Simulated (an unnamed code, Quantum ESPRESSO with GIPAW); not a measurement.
# KHCO3 (Kalicinite): NMR parameters from first principles

The task is to compute the NMR parameters of KHCO3 (Kalicinite) site by site.

**The experiment to be reproduced.** 13C isotropic shift 161.4 ppm, in “Capturing carbon dioxide from air with charged-sorbents” (2024; PMC11186774). Shifts are on the scales named with the reference lines below.

Main program and level: Quantum ESPRESSO with GIPAW 8.0dev (patched build); DFT, PBEsol, plane-wave PAW (pslibrary 1.0.0 recipes), scalar-relativistic, GIPAW; a patched development version of the program.

This is a report of a sequence of runs, with most program output left out.

## 1. Set-up

The structure is monoclinic, space group P2_1/c (No. 14). The conventional cell has a = 3.711 Å, b = 5.631 Å, c = 15.141 Å, α = 90.00°, β = 103.75°, γ = 90.00°. Nearest to K lie 8 O at 2.74 to 3.00 Å. Nearest to O lie 2 H at 1.06 to 2.70 Å and 1 C at 1.35 Å and 2 K at 2.81 to 2.91 Å. Nearest to O lie 1 C at 1.28 Å and 2 H at 1.46 to 2.36 Å and 2 K at 2.74 to 2.84 Å. Nearest to O lie 1 C at 1.26 Å and 4 K at 2.74 to 3.00 Å. Nearest to C lie 3 O at 1.26 to 1.35 Å. Nearest to H lie 1 O at 1.06 Å. Farther neighbours and most contacts between anions are not listed.

The cell is an entry of the Crystallography Open Database.

This structure had its atoms relaxed beforehand (DFT, PBEsol, plane-wave PAW (pslibrary 1.0.0 recipes), Quantum ESPRESSO with GIPAW), starting from the database entry, since shieldings follow bond lengths closely.

## 2. Self-consistent run

First the ground state. The response equations take the occupied wavefunctions as exact, so conv_thr is set much tighter than for an energy. No empty states are asked for: the response is solved without them. The mesh has a spacing of 0.44 Å⁻¹ at most. The PAW files were made with ld1.x from the pslibrary 1.0.0 recipes, with GIPAW reconstruction switched on.

scf.in reads:

```
&control
  calculation = 'scf'
  prefix = 'x'
  outdir = './tmp/'
  pseudo_dir = './'
/
&system
  ibrav = 0
  nat = 24
  ntyp = 4
  ecutwfc = 55
  ecutrho = 330
  nbnd = 64
/
&electrons
  conv_thr = 1.0d-10
  mixing_beta = 0.7
  electron_maxstep = 100
/
ATOMIC_SPECIES
  K 39.098 K.pbesol-spn-kjpaw_psl.1.0.0-gipaw.UPF
  O 15.999 O.pbesol-n-kjpaw_psl.1.0.0-gipaw.UPF
  C 12.011 C.pbesol-n-kjpaw_psl.1.0.0-gipaw.UPF
  H 1.008 H.pbesol-kjpaw_psl.1.0.0-gipaw.UPF
CELL_PARAMETERS angstrom
  3.71070000 0.00000000 0.00000000
  0.00000000 5.63070000 0.00000000
  -3.59972613 0.00000000 14.70635087
ATOMIC_POSITIONS crystal
  K 0.04724318 0.47367723 0.66635037
  K 0.95275682 0.97367723 0.83364963
  K 0.95275682 0.52632277 0.33364963
  K 0.04724318 0.02632277 0.16635037
  O 0.43762720 0.77854167 0.57555688
  O 0.56237280 0.27854167 0.92444312
  O 0.56237280 0.22145833 0.42444312
  O 0.43762720 0.72145833 0.07555688
  O 0.44422025 0.17997842 0.58055197
  O 0.55577975 0.67997842 0.91944803
  O 0.55577975 0.82002158 0.41944803
  O 0.44422025 0.32002158 0.08055197
  O 0.29739547 0.96596631 0.69247944
  O 0.70260453 0.46596631 0.80752056
  O 0.70260453 0.03403369 0.30752056
  O 0.29739547 0.53403369 0.19247944
  C 0.39093509 0.98255661 0.61794454
  C 0.60906491 0.48255661 0.88205546
  C 0.60906491 0.01744339 0.38205546
  C 0.39093509 0.51744339 0.11794454
  H 0.48956084 0.81045436 0.51076687
  H 0.51043916 0.31045436 0.98923313
  H 0.51043916 0.18954564 0.48923313
  H 0.48956084 0.68954564 0.01076687
K_POINTS automatic
  4 3 1 1 1 1
```

Run with:

```bash
mpirun -np 4 pw.x -nk 4 -in scf.in > scf.out
```

Hardware: 4 MPI ranks of Arm Neoverse V1, shared host.

It converged in 40 cycles to an estimated accuracy of 4e-11 Ry, on 4 irreducible k-points.

## 3. Shieldings

A uniform field breaks periodicity, so gipaw.x applies it as a wave of small q and takes the limit. It solves for the first-order states, builds the induced current and gets the field at each nucleus by Biot–Savart; the PAW spheres add what the smooth waves miss near the nuclei. pawproj makes the reconstruction use the PAW data sets' own projectors.

nmr.in reads:

```
&inputgipaw
  job = 'nmr'
  prefix = 'x'
  tmp_dir = './tmp/'
  restart_mode = 'from_scratch'
  verbosity = 'low'
  q_gipaw = 0.01
  spline_ps = .true.
  conv_threshold = 1.0d-11
  use_nmr_macroscopic_shape = .false.
  pawproj(1) = .true.
  pawproj(2) = .true.
  pawproj(3) = .true.
  pawproj(4) = .true.
/
```

Run with:

```bash
mpirun -np 4 gipaw.x -in nmr.in > nmr.out
```

Hardware: 4 MPI ranks.

The f-sum rule is met to 0.013 of 126.9 (0.01 %). Converged shieldings require that this miss be small, but a small miss does not prove them.

From the symmetric part of each tensor, with principal values σ11 ≤ σ22 ≤ σ33: σ_iso is their mean, the span is σ33 − σ11 and the skew 3(σ_iso − σ22)/span. (gipaw.x prints an anisotropy in another convention.)

```tsv
site	atom no.	atoms in cell	σ_iso (ppm)	span (ppm)	skew
K	1	4	1196.6	15.5	0.12
O(1)	5	4	97.7	163.8	-0.57
O(2)	9	4	55.7	204.2	0.08
O(3)	13	4	51.2	271.4	0.42
C	17	4	-0.3	102.1	-0.51
H	21	4	6.59	34.54	0.80
```

The macroscopic shape term is switched off. For a spherical sample the valence susceptibility of this run would add about 7 ppm to every site, a rough estimate, since the susceptibility converges slowly and lacks part of the PAW terms. Differences within the crystal don't depend on it, but shieldings of different compounds can't be compared to better than a few ppm without it.

In this run the largest span is that of O(3) (site symmetry 1), with principal values -65.7, 13.5 and 205.7 ppm. On O(2) the middle shielded direction lies along its short bond to C.

## 4. Field gradients

2H, 17O and 39K have a quadrupole moment, which couples to the field gradient and broadens the lines. The gradient is a property of the ground-state density and needs no response; it is taken from a second code that counts the whole PAW charge. C_Q = eQV_zz/h, with Q = 0.00285783 barn for 2H, -0.02558 barn for 17O, 0.0603 barn for 39K.

This step: DFT, PBEsol, plane-wave PAW, default files (PAW set soft_2), scalar-relativistic, field gradients (unnamed code), on the same atoms.

input.yaml reads:

```yaml
crystal:
  lattice:
    - [3.7107, 0.0, 0.0]
    - [0.0, 5.6307, 0.0]
    - [-3.5997261311, 0.0, 14.7063508689]
  atoms:
    - { symbol: K, position: [0.0472431824, 0.4736772332, 0.6663503715] }
    - { symbol: K, position: [0.9527568176, 0.9736772332, 0.8336496285] }
    - { symbol: K, position: [0.9527568176, 0.5263227668, 0.3336496285] }
    - { symbol: K, position: [0.0472431824, 0.0263227668, 0.1663503715] }
    - { symbol: O, position: [0.4376271977, 0.7785416665, 0.5755568845] }
    - { symbol: O, position: [0.5623728023, 0.2785416665, 0.9244431155] }
    - { symbol: O, position: [0.5623728023, 0.2214583335, 0.4244431155] }
    - { symbol: O, position: [0.4376271977, 0.7214583335, 0.0755568845] }
    - { symbol: O, position: [0.4442202469, 0.179978424, 0.5805519695] }
    - { symbol: O, position: [0.5557797531, 0.679978424, 0.9194480305] }
    - { symbol: O, position: [0.5557797531, 0.820021576, 0.4194480305] }
    - { symbol: O, position: [0.4442202469, 0.320021576, 0.0805519695] }
    - { symbol: O, position: [0.2973954738, 0.9659663113, 0.6924794387] }
    - { symbol: O, position: [0.7026045262, 0.4659663113, 0.8075205613] }
    - { symbol: O, position: [0.7026045262, 0.0340336887, 0.3075205613] }
    - { symbol: O, position: [0.2973954738, 0.5340336887, 0.1924794387] }
    - { symbol: C, position: [0.3909350912, 0.9825566142, 0.6179445364] }
    - { symbol: C, position: [0.6090649088, 0.4825566142, 0.8820554636] }
    - { symbol: C, position: [0.6090649088, 0.0174433858, 0.3820554636] }
    - { symbol: C, position: [0.3909350912, 0.5174433858, 0.1179445364] }
    - { symbol: H, position: [0.4895608434, 0.8104543626, 0.5107668715] }
    - { symbol: H, position: [0.5104391566, 0.3104543626, 0.9892331285] }
    - { symbol: H, position: [0.5104391566, 0.1895456374, 0.4892331285] }
    - { symbol: H, position: [0.4895608434, 0.6895456374, 0.0107668715] }
kpoints:
  mp_grid: { grid: [5, 3, 2] }
scf:
  occupations: { method: fixed }
hamiltonian:
  xc: pbesol
  pseudopotentials: { kind: paw, frozen_core: stored }
output:
  forces: false
  stress: false
  efg:
    quadrupole_moments_barn: { K: 0.0603, O: -0.02558, H: 0.00285783 }
```

Run with:

```bash
dft run input.yaml --threads 4 --pin off --max-ram 16384MiB --backend cpu --events-out ev --progress --plain --runs-dir out
```

Wall time 4.9 s (4 threads); peak memory 0.94 GiB.

Among nuclei of half-integer spin the second-order effect is largest for 17O on O(3) (spin 5/2, C_Q 7.75 MHz): at 9.4 T it moves the centre of gravity of the MAS line by -147 ppm from δ_iso, and by a quarter of that at twice the field, by δ_Q = −(3/40)(C_Q/ν0)²(1 + η²/3)[I(I+1) − 3/4]/[I²(2I−1)²] × 10⁶ ppm with ν0 = 54.3 MHz.

## 5. From shieldings to shifts

A shielding is counted from the bare nucleus and a shift from a reference compound, with the opposite sign. A fitted line does better than one reference, as its slope takes up part of the functional's error. For ¹H and ⁷Li, with little paramagnetic shielding, slope and scatter come mostly from geometry, vibration and the shape term.

Reference lines, from the same functional and files: 13C: δ = (162.2 − σ), zero at TMS, fitted to 5 measured values, from C, Li2CO3, MgCO3, Na2CO3 and SiC, with a scatter of 0.85 ppm r.m.s. (this compound left out), on σ without the shape term; 1H: δ = (29.71 − σ) / 1.204, zero at TMS, fitted to 11 measured values, from Ca(BH4)2, Ca(OH)2, CsH2PO4, LiBH4, LiH, MgH2, NaH, NaOH and NH4H2PO4, with a scatter of 0.61 ppm r.m.s., with σ taken with the shape term of a sphere (7.5 ppm here). Kinds of site that fitted badly were split off after the misses were seen, so the scatter is that of the points kept.

Covalently bonded atoms count as neighbours within 1.18 times the sum of their radii. Otherwise a cation's neighbours lie within 1.2 times its shortest bond (1.3 for large cations, each anion's radius taken off where they differ), and an anion's are the cations that count it.

```tsv
site	atom no.	atoms in cell	surroundings	bonds (Å)	δ_iso (ppm)	C_Q (MHz)	η_Q
K	1	4	KO8	2.74 to 3.00	-	1.20	0.35
O(1)	5	4	hydroxyl; 4 neighbours	1.06 to 2.91	-	-7.91	0.33
O(2)	9	4	bound to CK2	1.28 to 2.84	-	-7.28	0.72
O(3)	13	4	bound to CK4	1.26 to 3.00	-	7.75	0.77
C	17	4	CO3	1.26 to 1.35	162.6	-	-
H	21	4	bound to O, H bond to O at 1.46 Å	1.059	12.98	0.100	0.27
```

By surroundings the O shieldings are 5-coordinate: 51.2; 3-coordinate: 55.7; hydroxyl: 97.7 ppm.

Simulated spectrum, 13C MAS at 60 kHz, 14.1 T (151.0 MHz), lines broadened by 0.8 ppm; rigid lattice, with dipolar and J couplings left out: a single narrow line at 162.6 ppm.

Simulated spectrum, 1H MAS at 60 kHz, 18.8 T (800.5 MHz), lines broadened by 0.5 ppm; rigid lattice, with dipolar and J couplings left out: a single narrow line at 12.98 ppm.

## 6. Calculated and measured

```tsv
quantity	site	measured	calculated	difference
13C isotropic shift (ppm)	C	161.4	162.6	+1.2
```

## 7. Results

```json
{"13C shift": "162.6 ppm", "1H shift": "12.98 ppm", "2H size of C_Q": "0.100 MHz", "17O shielding without shape term": "51.2, 55.7, 97.7 ppm", "17O size of C_Q": "7.75, 7.28, 7.91 MHz", "39K shielding without shape term": "1196.6 ppm", "39K size of C_Q": "1.20 MHz"}
```

**Reading.** 13C has one site (CO3), with isotropic shift 162.6 ppm. 1H has one site (bound to O, H bond to O at 1.46 Å), with isotropic shift 12.98 ppm. Verdict on the shifts: 13C good, missed by 1.2 ppm at most, 1.4 times the scatter of its line. No sound run at another cutoff or mesh is at hand, so convergence rests on the f-sum rule and on experience with these files. Hydrogen's values are less sure: spans of ¹H carry errors of some ppm on PAW files, the bulk susceptibility matters on its narrow scale, and it is treated as a fixed classical nucleus at 0 K. In PBE checks against another PAW code, field gradients made this way came out (cores as stored) 4 to 9 % larger on O (three silicas and corundum) and 6 % smaller on Al (corundum alone). This build of gipaw.x prints that it is not audited and that its numbers are no references by themselves. It also reports spline_ps as false although the input sets it; why was not traced. The field gradients use PAW files made for PBE.

[Logs are printed without paths, hosts, clocks, repeated set-up lines and the standing remarks that a program may print on its own settings, such as how far it seeks lower states.]

[Hosts, paths, dates, database ids (printed as entryN), source tags and the programs' standing remarks are cut or masked in the printed files.]

[Where no reference line passes its bar on scatter, no shift is given, so a measured shift of this compound may stand uncompared.]
